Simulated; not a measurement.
**Charge state +1 of V_Ga-Bi_N in GaN (F-43m)**

Wanted: the geometry of V_Ga-Bi_N at charge +1 in GaN (F-43m), and the states that it brings. We take a cell of 54 host atoms with 1 site emptied and Bi put on another atom's site.

Method: plane-wave PAW DFT, r2SCAN; relaxation and single points of a defect supercell at fixed charge in a uniform background.

## Step 1: Starting point

The cell holds 53 atoms: 26 Ga, 26 N and 1 Bi. Cell: a = 9.542 Å, b = 9.542 Å, c = 9.542 Å, α = 60.0°, β = 60.0°, γ = 60.0°. It derives from GaN (space group F-43m). Nearest the centre at fractional (0.375, 0.542, 0.708): Bi30 at 0.97 Å, Ga46 at 2.45 Å, N34 at 2.45 Å, Ga29 at 2.45 Å, Ga25 at 2.45 Å, N18 at 2.45 Å, N35 at 2.45 Å, N28 at 3.33 Å. The cell carries charge +1.

Coordinates:

```xyz
53
Lattice="0.0000 6.7473 6.7473 6.7473 0.0000 6.7473 6.7473 6.7473 0.0000" Properties=species:S:1:pos:R:3 pbc="T T T"
Ga    0.0000    0.0000    0.0000
N     1.1245    1.1245    1.1245
Ga    2.2491    2.2491    0.0000
N     3.3736    3.3736    1.1245
Ga    4.4982    4.4982    0.0000
N     5.6227    5.6227    1.1245
Ga    2.2491    0.0000    2.2491
N     3.3736    1.1245    3.3736
Ga    4.4982    2.2491    2.2491
N     5.6227    3.3736    3.3736
Ga    6.7473    4.4982    2.2491
N     7.8718    5.6227    3.3736
Ga    4.4982    0.0000    4.4982
N     5.6227    1.1245    5.6227
Ga    6.7473    2.2491    4.4982
N     7.8718    3.3736    5.6227
Ga    8.9964    4.4982    4.4982
N    10.1209    5.6227    5.6227
Ga    0.0000    2.2491    2.2491
N     1.1245    3.3736    3.3736
Ga    2.2491    4.4982    2.2491
N     3.3736    5.6227    3.3736
Ga    4.4982    6.7473    2.2491
N     5.6227    7.8718    3.3736
Ga    2.2491    2.2491    4.4982
N     3.3736    3.3736    5.6227
Ga    4.4982    4.4982    4.4982
N     5.6227    5.6227    5.6227
Ga    6.7473    6.7473    4.4982
Bi    7.8718    7.8718    5.6227
Ga    4.4982    2.2491    6.7473
N     5.6227    3.3736    7.8718
Ga    6.7473    4.4982    6.7473
N     7.8718    5.6227    7.8718
N    10.1209    7.8718    7.8718
Ga    0.0000    4.4982    4.4982
N     1.1245    5.6227    5.6227
Ga    2.2491    6.7473    4.4982
N     3.3736    7.8718    5.6227
Ga    4.4982    8.9964    4.4982
N     5.6227   10.1209    5.6227
Ga    2.2491    4.4982    6.7473
N     3.3736    5.6227    7.8718
Ga    4.4982    6.7473    6.7473
N     5.6227    7.8718    7.8718
Ga    6.7473    8.9964    6.7473
N     7.8718   10.1209    7.8718
Ga    4.4982    4.4982    8.9964
N     5.6227    5.6227   10.1209
Ga    6.7473    6.7473    8.9964
N     7.8718    7.8718   10.1209
Ga    8.9964    8.9964    8.9964
N    10.1209   10.1209   10.1209
```

Known beforehand: the electronic dielectric constant, 6.00, and the static one, 10.56, computed on the host (DFPT, PBEsol, on the r2SCAN cell), and a cell off the functional's own equilibrium shifts the ionic part.

The cell's shortest repeat is 9.5 Å.

## Step 2: Relaxation, r2SCAN

Each atom starts 0.05 Å or so off its site in a random direction: a symmetric start keeps its symmetry, and would miss off-centre moves and Jahn–Teller distortions. Forces are taken on a 2×2×2 shifted mesh. The cell holds 1 electron fewer than the neutral one, with a uniform background that keeps it neutral on the whole.

File qp1.relax/input.yaml:

```yaml
crystal:
  lattice:
    - [0.0, 6.74729083, 6.74729083]
    - [6.74729083, 0.0, 6.74729083]
    - [6.74729083, 6.74729083, 0.0]
  atoms:
    - { symbol: Ga, position: [0.0, 0.0, 0.0] }
    - { symbol: "N", position: [0.08333333, 0.08333333, 0.08333333] }
    - { symbol: Ga, position: [0.0, 0.0, 0.33333333] }
    - { symbol: "N", position: [0.08333333, 0.08333333, 0.41666667] }
    - { symbol: Ga, position: [0.0, 0.0, 0.66666667] }
    - { symbol: "N", position: [0.08333333, 0.08333333, 0.75] }
    - { symbol: Ga, position: [0.0, 0.33333333, 0.0] }
    - { symbol: "N", position: [0.08333333, 0.41666667, 0.08333333] }
    - { symbol: Ga, position: [0.0, 0.33333333, 0.33333333] }
    - { symbol: "N", position: [0.08333333, 0.41666667, 0.41666667] }
    - { symbol: Ga, position: [0.0, 0.33333333, 0.66666667] }
    - { symbol: "N", position: [0.08333333, 0.41666667, 0.75] }
    - { symbol: Ga, position: [0.0, 0.66666667, 0.0] }
    - { symbol: "N", position: [0.08333333, 0.75, 0.08333333] }
    - { symbol: Ga, position: [0.0, 0.66666667, 0.33333333] }
    - { symbol: "N", position: [0.08333333, 0.75, 0.41666667] }
    - { symbol: Ga, position: [0.0, 0.66666667, 0.66666667] }
    - { symbol: "N", position: [0.08333333, 0.75, 0.75] }
    - { symbol: Ga, position: [0.33333333, 0.0, 0.0] }
    - { symbol: "N", position: [0.41666667, 0.08333333, 0.08333333] }
    - { symbol: Ga, position: [0.33333333, 0.0, 0.33333333] }
    - { symbol: "N", position: [0.41666667, 0.08333333, 0.41666667] }
    - { symbol: Ga, position: [0.33333333, 0.0, 0.66666667] }
    - { symbol: "N", position: [0.41666667, 0.08333333, 0.75] }
    - { symbol: Ga, position: [0.33333333, 0.33333333, 0.0] }
    - { symbol: "N", position: [0.41666667, 0.41666667, 0.08333333] }
    - { symbol: Ga, position: [0.33333333, 0.33333333, 0.33333333] }
    - { symbol: "N", position: [0.41666667, 0.41666667, 0.41666667] }
    - { symbol: Ga, position: [0.33333333, 0.33333333, 0.66666667] }
    - { symbol: Bi, position: [0.41666667, 0.41666667, 0.75] }
    - { symbol: Ga, position: [0.33333333, 0.66666667, 0.0] }
    - { symbol: "N", position: [0.41666667, 0.75, 0.08333333] }
    - { symbol: Ga, position: [0.33333333, 0.66666667, 0.33333333] }
    - { symbol: "N", position: [0.41666667, 0.75, 0.41666667] }
    - { symbol: "N", position: [0.41666667, 0.75, 0.75] }
    - { symbol: Ga, position: [0.66666667, 0.0, 0.0] }
    - { symbol: "N", position: [0.75, 0.08333333, 0.08333333] }
    - { symbol: Ga, position: [0.66666667, 0.0, 0.33333333] }
    - { symbol: "N", position: [0.75, 0.08333333, 0.41666667] }
    - { symbol: Ga, position: [0.66666667, 0.0, 0.66666667] }
    - { symbol: "N", position: [0.75, 0.08333333, 0.75] }
    - { symbol: Ga, position: [0.66666667, 0.33333333, 0.0] }
    - { symbol: "N", position: [0.75, 0.41666667, 0.08333333] }
    - { symbol: Ga, position: [0.66666667, 0.33333333, 0.33333333] }
    - { symbol: "N", position: [0.75, 0.41666667, 0.41666667] }
    - { symbol: Ga, position: [0.66666667, 0.33333333, 0.66666667] }
    - { symbol: "N", position: [0.75, 0.41666667, 0.75] }
    - { symbol: Ga, position: [0.66666667, 0.66666667, 0.0] }
    - { symbol: "N", position: [0.75, 0.75, 0.08333333] }
    - { symbol: Ga, position: [0.66666667, 0.66666667, 0.33333333] }
    - { symbol: "N", position: [0.75, 0.75, 0.41666667] }
    - { symbol: Ga, position: [0.66666667, 0.66666667, 0.66666667] }
    - { symbol: "N", position: [0.75, 0.75, 0.75] }
  host:
    repeats: [3, 3, 3]
    atoms:
      - { symbol: Ga, position: [0.0, 0.0, 0.0] }
      - { symbol: "N", position: [0.25, 0.25, 0.25] }
total_charge: 1
basis:
  ecutwfc: 500
  xc_grid: 2
hamiltonian:
  xc: r2scan
  pseudopotentials: { kind: paw, paw: { folder: soft_1 } }
kpoints:
  mp_grid: { grid: [2, 2, 2], shift: [0.5, 0.5, 0.5] }
scf:
  occupations: { method: fixed }
  max_iter: 80
output:
  forces: true
  charged_corrections:
    epsilon: 6.0
    static_epsilon: 10.56
    defect_position: [0.375, 0.541667, 0.708333]
relax:
  f_tol: 0.02
  max_steps: 80
  random_displacement: { amplitude: 0.05, seed: 609 }
checkpoint:
  write: "../qp1.relax.run"
  compress: false
  write_wavefunctions: true
  write_every: 100000
```

Run with:

```
$ dft run input.yaml --threads 4 --pin off --max-ram 15073MiB --backend cpu --events-out ev --progress --plain --runs-dir out
```

Numbers of over 12 decimals in the logs are rounded to 6 here.

Log:

```text
[... repeated set-up lines and file paths are left out, and long positions are rounded to six places ...]
Engine: dft, aarch64-unknown-linux-gnu
Pseudopotentials: kind: paw
Pseudopotential: Ga, paw, valence charge 13, recommended cutoff 500 eV (meta_gga), soft_1/Ga.paw
Pseudopotential: N, paw, valence charge 5, recommended cutoff 500 eV (meta_gga), soft_1/N.paw
Pseudopotential: Bi, paw, valence charge 15, recommended cutoff 500 eV (meta_gga), soft_1/Bi.paw
Functional definition: r2SCAN
  parameter k0 = 0.174
  parameter k1 = 0.065
  parameter a1 = 4.9479
  exchange = r2scan_x(k0 = k0, k1 = k1, a1 = a1)
  correlation = r2scan_c
Crystal: 53 atoms, lattice volume = 614.353 Å³
Basis set: ecut = 500 eV, 15593 PW (Γ), exchange–correlation on 144×144×144 points (8 copies of the dense FFT grid, shifted against one another)
Bands: 294, of which v1, the nominal top of the filled ones, is band 241 counted from 1 (240 counted from 0)
Symmetry: 1 space group operations
k-points: 4 of 8 (time reversal used)
Non-local potential: Ga, projectors of the file, l = 0: 2, l = 1: 2, l = 2: 3, l = 3: 1
Non-local potential: N, projectors of the file, l = 0: 2, l = 1: 2, l = 2: 1
Non-local potential: Bi, projectors of the file, l = 0: 2, l = 1: 2, l = 2: 2, l = 3: 1
PAW form: soft (Blöchl's): semilocal exchange-correlation on the pseudo side does not see the compensation charge
PAW frozen core: Ga, regenerated for the run's functional (the file was generated under x = pbe(κ = 0.804, μ = 0.219515), c = pbe(β = 0.066725))
PAW frozen core: N, regenerated for the run's functional (the file was generated under x = pbe(κ = 0.804, μ = 0.219515), c = pbe(β = 0.066725))
PAW frozen core: Bi, regenerated for the run's functional (the file was generated under x = pbe(κ = 0.804, μ = 0.219515), c = pbe(β = 0.066725))
PAW one-centre angular grid: Ga, 590 points (default); XC on 160 Gauss nodes
PAW one-centre angular grid: N, 302 points (default); XC on 160 Gauss nodes
PAW one-centre angular grid: Bi, 590 points (default); XC on 160 Gauss nodes
Initial density: superposition of atomic densities (chi_scale 0.1, normalization cell, long waves kept (reshape's long-wave potential 0.25 eV rms))
Initial wavefunctions: pseudopotential atomic-orbital guess
Functional: x = r2scan, c = r2scan; τ floored in thin density (d = 2e-4 eV/Å³)
SCF iter   1: F=—  HF=-120998.900661 eV  |F-HF|=—  |Δ(HF+E_count)|=         —  Δρ=1.17e-1  dr2=6.73e1  dr2_τ=6.92e0  ethr=3.10e-3  ⟨swp⟩=5.0  Hψ=4042  notcnv=0  defer=204
preconditioner: auto → Resta (q_TF=auto, 2.620 Å⁻¹)  ε∞=4.3  [insulator: Δε(μ)=0.207 eV  Ē_g=18.134 eV  n_scr=168 (ndim 8)  ℏωp=32.9 eV  f_vac=0.000  ε∞_Penn≈4.3]
SCF iter   2: F=—  HF=-120985.400985 eV  |F-HF|=—  |Δ(HF+E_count)|=    1.35e1  Δρ=5.40e-2  dr2=1.24e1  dr2_τ=1.32e0  ethr=3.10e-3  ⟨swp⟩=2.8  Hψ=2248  notcnv=0  defer=204
SCF iter   3: F=—  HF=-120986.724011 eV  |F-HF|=—  |Δ(HF+E_count)|=    1.32e0  Δρ=3.96e-2  dr2=1.37e1  dr2_τ=1.01e0  ethr=2.57e-3  ⟨swp⟩=3.0  Hψ=1789  notcnv=0  defer=204
SCF iter   4: F=—  HF=-120985.685783 eV  |F-HF|=—  |Δ(HF+E_count)|=    1.04e0  Δρ=1.87e-2  dr2=3.03e0  dr2_τ=2.45e-1  ethr=2.57e-3  ⟨swp⟩=2.2  Hψ=1358  notcnv=0  defer=204
SCF iter   5: F=—  HF=-120985.493506 eV  |F-HF|=—  |Δ(HF+E_count)|=   1.92e-1  Δρ=9.85e-3  dr2=1.01e0  dr2_τ=8.23e-2  ethr=6.29e-4  ⟨swp⟩=2.0  Hψ=1855  notcnv=0  defer=204
SCF iter   6: F=—  HF=-120985.429434 eV  |F-HF|=—  |Δ(HF+E_count)|=   6.41e-2  Δρ=3.85e-3  dr2=8.75e-2  dr2_τ=5.61e-3  ethr=2.09e-4  ⟨swp⟩=2.0  Hψ=1694  notcnv=0  defer=204
SCF iter   7: F=—  HF=-120985.463698 eV  |F-HF|=—  |Δ(HF+E_count)|=   3.43e-2  Δρ=3.90e-3  dr2=1.37e-1  dr2_τ=1.01e-2  ethr=1.82e-5  ⟨swp⟩=3.0  Hψ=1881  notcnv=0  defer=204
SCF iter   8: F=—  HF=-120985.455579 eV  |F-HF|=—  |Δ(HF+E_count)|=   8.12e-3  Δρ=1.64e-3  dr2=2.49e-2  dr2_τ=2.29e-3  ethr=1.82e-5  ⟨swp⟩=2.5  Hψ=1799  notcnv=0  defer=204
SCF iter   9: F=—  HF=-120985.453124 eV  |F-HF|=—  |Δ(HF+E_count)|=   2.46e-3  Δρ=4.99e-4  dr2=2.10e-3  dr2_τ=1.39e-4  ethr=5.16e-6  ⟨swp⟩=2.0  Hψ=1819  notcnv=0  defer=204
SCF iter  10: F=—  HF=-120985.453025 eV  |F-HF|=—  |Δ(HF+E_count)|=   9.81e-5  Δρ=1.64e-4  dr2=1.79e-4  dr2_τ=8.54e-6  ethr=4.36e-7  ⟨swp⟩=1.5  Hψ=1125  notcnv=0  defer=194
SCF iter  11: F=—  HF=-120985.453056 eV  |F-HF|=—  |Δ(HF+E_count)|=   3.00e-5  Δρ=5.23e-5  dr2=1.47e-5  dr2_τ=2.40e-6  ethr=3.71e-8  ⟨swp⟩=2.0  Hψ=1927  notcnv=0  defer=196
SCF iter  12: F=-120985.453057 eV  HF=-120985.453058 eV  |F-HF|=1.56e-7  |Δ(HF+E_count)|=   2.04e-6  Δρ=1.64e-5  dr2=1.36e-6  dr2_τ=1.34e-7  ethr=2.07e-9  ⟨swp⟩=4.0  Hψ=3485  notcnv=0
SCF 1 converged in 12 iterations: F = -120985.453057 eV  dr2 = 1.36e-6
  greatest PAW one-centre occupation: 0.996 electrons in one spin orbital (limit 2), on the Ga atom at site 45 (counted from 0), in its partial waves of l = 2
relax step   1: F+E_penalty+E_count = -120985.45305739 eV  Δ(F+E_penalty+E_count) = +0.000e0 eV  max|allowed force component| = 1.368e1 eV/Å  Δτ_max = 0.0000 Å  (12 SCF iters, dr2 threshold 1.00e-5 eV, accepted)
[... the SCF cycles and remarks between the steps are left out from here to the last step ...]
relax step   2: F+E_penalty+E_count = -120995.96201904 eV  Δ(F+E_penalty+E_count) = -1.051e1 eV  max|allowed force component| = 6.781e0 eV/Å  Δτ_max = 0.1949 Å  (8 SCF iters, dr2 threshold 1.00e-4 eV, accepted)
relax step   3: F+E_penalty+E_count = -120999.51673488 eV  Δ(F+E_penalty+E_count) = -3.555e0 eV  max|allowed force component| = 4.926e0 eV/Å  Δτ_max = 0.1946 Å  (8 SCF iters, dr2 threshold 1.00e-4 eV, accepted)
relax step   4: F+E_penalty+E_count = -121001.66730727 eV  Δ(F+E_penalty+E_count) = -2.151e0 eV  max|allowed force component| = 3.630e0 eV/Å  Δτ_max = 0.1949 Å  (7 SCF iters, dr2 threshold 1.00e-4 eV, accepted)
relax step   5: F+E_penalty+E_count = -121002.95549629 eV  Δ(F+E_penalty+E_count) = -1.288e0 eV  max|allowed force component| = 2.514e0 eV/Å  Δτ_max = 0.1950 Å  (7 SCF iters, dr2 threshold 1.00e-4 eV, accepted)
relax step   6: F+E_penalty+E_count = -121003.70281883 eV  Δ(F+E_penalty+E_count) = -7.473e-1 eV  max|allowed force component| = 1.409e0 eV/Å  Δτ_max = 0.1948 Å  (6 SCF iters, dr2 threshold 1.00e-4 eV, accepted)
relax step   7: F+E_penalty+E_count = -121004.12198265 eV  Δ(F+E_penalty+E_count) = -4.192e-1 eV  max|allowed force component| = 9.467e-1 eV/Å  Δτ_max = 0.2000 Å  (6 SCF iters, dr2 threshold 1.00e-4 eV, accepted)
relax step   8: F+E_penalty+E_count = -121004.39662174 eV  Δ(F+E_penalty+E_count) = -2.746e-1 eV  max|allowed force component| = 5.662e-1 eV/Å  Δτ_max = 0.2000 Å  (7 SCF iters, dr2 threshold 1.00e-4 eV, accepted)
relax step   9: F+E_penalty+E_count = -121004.76442913 eV  Δ(F+E_penalty+E_count) = -3.678e-1 eV  max|allowed force component| = 5.811e-1 eV/Å  Δτ_max = 0.1956 Å  (6 SCF iters, dr2 threshold 1.00e-4 eV, accepted)
relax step  10: F+E_penalty+E_count = -121004.89347052 eV  Δ(F+E_penalty+E_count) = -1.290e-1 eV  max|allowed force component| = 6.840e-1 eV/Å  Δτ_max = 0.1906 Å  (6 SCF iters, dr2 threshold 1.00e-4 eV, accepted)
relax step  11: F+E_penalty+E_count = -121004.94579291 eV  Δ(F+E_penalty+E_count) = -5.232e-2 eV  max|allowed force component| = 5.276e-1 eV/Å  Δτ_max = 0.1065 Å  (6 SCF iters, dr2 threshold 1.00e-4 eV, accepted)
relax step  12: F+E_penalty+E_count = -121005.01634672 eV  Δ(F+E_penalty+E_count) = -7.055e-2 eV  max|allowed force component| = 1.280e-1 eV/Å  Δτ_max = 0.0568 Å  (6 SCF iters, dr2 threshold 1.00e-4 eV, accepted)
relax step  13: F+E_penalty+E_count = -121005.02108105 eV  Δ(F+E_penalty+E_count) = -4.734e-3 eV  max|allowed force component| = 4.988e-2 eV/Å  Δτ_max = 0.0207 Å  (6 SCF iters, dr2 threshold 1.02e-6 eV, accepted)
SCF iter   1: F=—  HF=-121005.019901 eV  |F-HF|=—  |Δ(HF+E_count)|=         —  Δρ=1.20e-3  dr2=6.11e-3  dr2_τ=6.52e-3  ethr=9.85e-6  ⟨swp⟩=5.0  Hψ=2676  notcnv=0  defer=204
SCF iter   2: F=—  HF=-121005.022378 eV  |F-HF|=—  |Δ(HF+E_count)|=   2.48e-3  Δρ=5.65e-4  dr2=6.95e-4  dr2_τ=3.77e-5  ethr=1.27e-6  ⟨swp⟩=2.0  Hψ=2248  notcnv=0  defer=204
SCF iter   3: F=—  HF=-121005.022402 eV  |F-HF|=—  |Δ(HF+E_count)|=   2.42e-5  Δρ=1.88e-4  dr2=1.27e-4  dr2_τ=1.47e-5  ethr=1.44e-7  ⟨swp⟩=2.0  Hψ=1904  notcnv=0  defer=201
SCF iter   4: F=—  HF=-121005.022441 eV  |F-HF|=—  |Δ(HF+E_count)|=   3.90e-5  Δρ=5.09e-5  dr2=1.32e-5  dr2_τ=1.24e-6  ethr=2.63e-8  ⟨swp⟩=2.0  Hψ=1927  notcnv=0  defer=193
SCF iter   5: F=—  HF=-121005.022401 eV  |F-HF|=—  |Δ(HF+E_count)|=   4.02e-5  Δρ=2.24e-5  dr2=2.64e-6  dr2_τ=1.57e-7  ethr=2.74e-9  ⟨swp⟩=2.0  Hψ=1947  notcnv=0  defer=193
SCF iter   6: F=—  HF=-121005.022401 eV  |F-HF|=—  |Δ(HF+E_count)|=   1.41e-7  Δρ=6.67e-6  dr2=2.55e-7  dr2_τ=3.73e-8  ethr=5.47e-10  ⟨swp⟩=2.0  Hψ=1943  notcnv=0  defer=193
SCF iter   7: F=-121005.022401 eV  HF=-121005.022401 eV  |F-HF|=2.05e-8  |Δ(HF+E_count)|=   2.52e-8  Δρ=2.60e-6  dr2=3.25e-8  dr2_τ=2.38e-9  ethr=2.07e-11  ⟨swp⟩=4.0  Hψ=4034  notcnv=0
SCF 14 converged in 7 iterations: F = -121005.022401 eV  dr2 = 3.25e-8
relax step  14: F+E_penalty+E_count = -121005.02240138 eV  Δ(F+E_penalty+E_count) = -1.320e-3 eV  max|allowed force component| = 1.389e-2 eV/Å  Δτ_max = 0.0104 Å  (7 SCF iters, accepted)
NSCF: frozen V_eff on 4 k-points
the band table was solved once a step of the walk had ended and its energy, with any forces and stress, was formed, with the checks that follow a solve (4715 applications of the Hamiltonian). They found nothing against the state; [...]
iter 1 solved again at ethr=6.74e-12 eV; its pass at ethr=3.10e-3 eV (dr2=3.25e-8 eV) is discarded
SCF iter   1: F=—  HF=-121005.022401 eV  |F-HF|=—  |Δ(HF+E_count)|=         —  Δρ=2.60e-6  dr2=3.25e-8  dr2_τ=2.38e-9  ethr=6.74e-12  ⟨swp⟩=1.0  Hψ=3276  notcnv=0
SCF iter   2: F=-121005.022401 eV  HF=-121005.022401 eV  |F-HF|=1.22e-8  |Δ(HF+E_count)|=   2.13e-8  Δρ=1.56e-6  dr2=1.14e-8  dr2_τ=4.46e-10  ethr=6.73e-12  ⟨swp⟩=4.0  Hψ=3139  notcnv=0
SCF 15 converged in 2 iterations: F = -121005.022401 eV  dr2 = 1.14e-8
NSCF: frozen V_eff on 4 k-points
the band table was solved once a step of the walk had ended and its energy, with any forces and stress, was formed, with the checks that follow a solve (3521 applications of the Hamiltonian). They found nothing against the state; [...]
SCF converged after 2 iterations
Free energy (F): -121005.022401 eV
Harris-Foulkes:  -121005.022401 eV  (|F-HF|=1.22e-8)
Internal energy: -121005.022401 eV  (E = F + TS)
E sigma→0 (E₀):  -121005.022401 eV
Fermi energy:    11.180805 eV
--- Per-component energies (eV) ---
  E_band       = -393.265994
  E_kinetic    = 6501.275283
  E_local      = -37858.277378  (includes V_loc(G=0)·N_el)
  E_nonlocal   = -972.988737
  E_hartree    = 23773.977786
  E_xc         = -3147.210861
  E_vxc        = -3773.671774  (∫ρ·V_xc dr)
  E_paw        = -66357.036954  (= ΣΔE_a)
  E_vpaw       = -12044.800244  (= ΣTr[D̂ρ^β])
  E_aug_tail   = 0.000652  (compensation charges beyond the density's cutoff)
  E_vtau       = 207.240664  (kinetic-family band-sum trace: ∫τ·v_τ [+ j·A + Jᵃ·Aᵃ] dr)
  E_ewald      = -42927.889172
  E_core_change = -16.873022  (= ΣΔE_core)
  E_smearing   = -0.000000  (= −TS)
  E_closure    = 0.000000  (closes the sum)
  E_deformation_potential = 18.254535  (in the stress; not in F)
  Σ components = -121005.022401   (vs F -121005.022401, Δ=0.00e0)
--- Forces (eV/Å), atoms counted from 1 ---
  atom   1  Ga     0.00027096     0.00181800     0.00210154
  atom   2  N      0.00297164     0.00071212    -0.00212856
  [... 9 atoms left out ...]
  atom  12  N     -0.00151610    -0.00605383    -0.00136441
  [... 5 atoms left out ...]
  atom  18  N     -0.00402199    -0.00315981     0.00393594
  [... 6 atoms left out ...]
  atom  25  Ga     0.01093968    -0.00712506    -0.00123962
  [... 2 atoms left out ...]
  atom  28  N     -0.00056953    -0.00632656    -0.00236246
  atom  29  Ga     0.00354089     0.01386745     0.00498942
  atom  30  Bi     0.00789897     0.01058885     0.00512290
  [... 2 atoms left out ...]
  atom  33  Ga    -0.00162337    -0.00245335    -0.00191351
  atom  34  N      0.00421319    -0.00285401    -0.00494274
  atom  35  N     -0.01051260     0.00374785    -0.01128078
  [... 10 atoms left out ...]
  atom  46  Ga    -0.00678568    -0.00381159     0.00935515
  [... 7 atoms left out ...]
  max |Σ_I F_I| component: 5.91e-4 eV/Å
--- Charged-cell corrections in eV (Makov–Payne, q = +1.000 e, ε = 10.560) ---
  F (periodic)     = -121005.022401  (uncorrected; the corrections below are reported, never added to it)
  E_corr1          = +0.231646  (monopole, q²α_M/2εL)
  F Makov-Payne    = -121004.790755  (F + E_corr1; no measured alignment; for a localised charge, not one spread in a band: unchecked)
  no potential alignment in this run, which stands beside a crystal: run the host's input off dft write-host-input, and read the two finished runs by dft place-levels (neither reads a slab, a wire or a sheet, whose cell leaves a vacuum)
--- Band table (eV) ---
  k-point 0: bands = ["-13.0877", "-13.0866", "-12.9553", "-12.9302", [... 286 left out ...] "18.9793", "19.1425", "19.3158", "19.4607"]
  k-point 1: bands = ["-13.0877", "-13.0866", "-12.9553", "-12.9302", [... 286 left out ...] "18.7296", "18.9776", "19.1652", "19.2515"]
  [... further k-points left out ...]
--- Relaxed structure (14 steps of the walk, 14 accepted, 0 SCFs on fresh bases) ---
  F+E_penalty+E_count = -121005.02240138 eV   max|allowed force component| = 1.389e-2 eV/Å
  atoms:
    - { symbol: Ga, position: [0.001141, -0.003143, 0.000904] }
    - { symbol: N, position: [0.085878, 0.078369, 0.084379] }
    [... 9 atoms left out ...]
    - { symbol: N, position: [0.089189, 0.412515, 0.750816] }
    [... 5 atoms left out ...]
    - { symbol: N, position: [0.063087, 0.758024, 0.756002] }
    [... 6 atoms left out ...]
    - { symbol: Ga, position: [0.340634, 0.317214, 0.001108] }
    [... 2 atoms left out ...]
    - { symbol: N, position: [0.417877, 0.412513, 0.422138] }
    - { symbol: Ga, position: [0.341124, 0.317056, 0.674086] }
    - { symbol: Bi, position: [0.342306, 0.640861, 0.675194] }
    [... 2 atoms left out ...]
    - { symbol: Ga, position: [0.333960, 0.662901, 0.331220] }
    - { symbol: N, position: [0.423076, 0.758043, 0.395989] }
    - { symbol: N, position: [0.423242, 0.758116, 0.756171] }
    [... 10 atoms left out ...]
    - { symbol: Ga, position: [0.668059, 0.317284, 0.673611] }
    [... 7 atoms left out ...]
```

The job ended after 10 min (4 threads of Arm Neoverse V2, shared host; peak memory 5.2 GiB; 40 min of CPU time).

(Part 1 of 2 ends here.)

[Logs are printed without paths, hosts, clocks, repeated set-up lines and the standing remarks that a program may print on its own settings, such as how far it seeks lower states.]

[Hosts, paths, dates, database ids (printed as entryN), source tags and the programs' standing remarks are cut or masked in the printed files.]

[A defect's name tells the site on which it was built; relaxed atoms can leave that site.]

[For some hosts the program warned that the k-mesh of the response run may be too coarse for force constants and the static dielectric constant; such warnings are not shown here.]
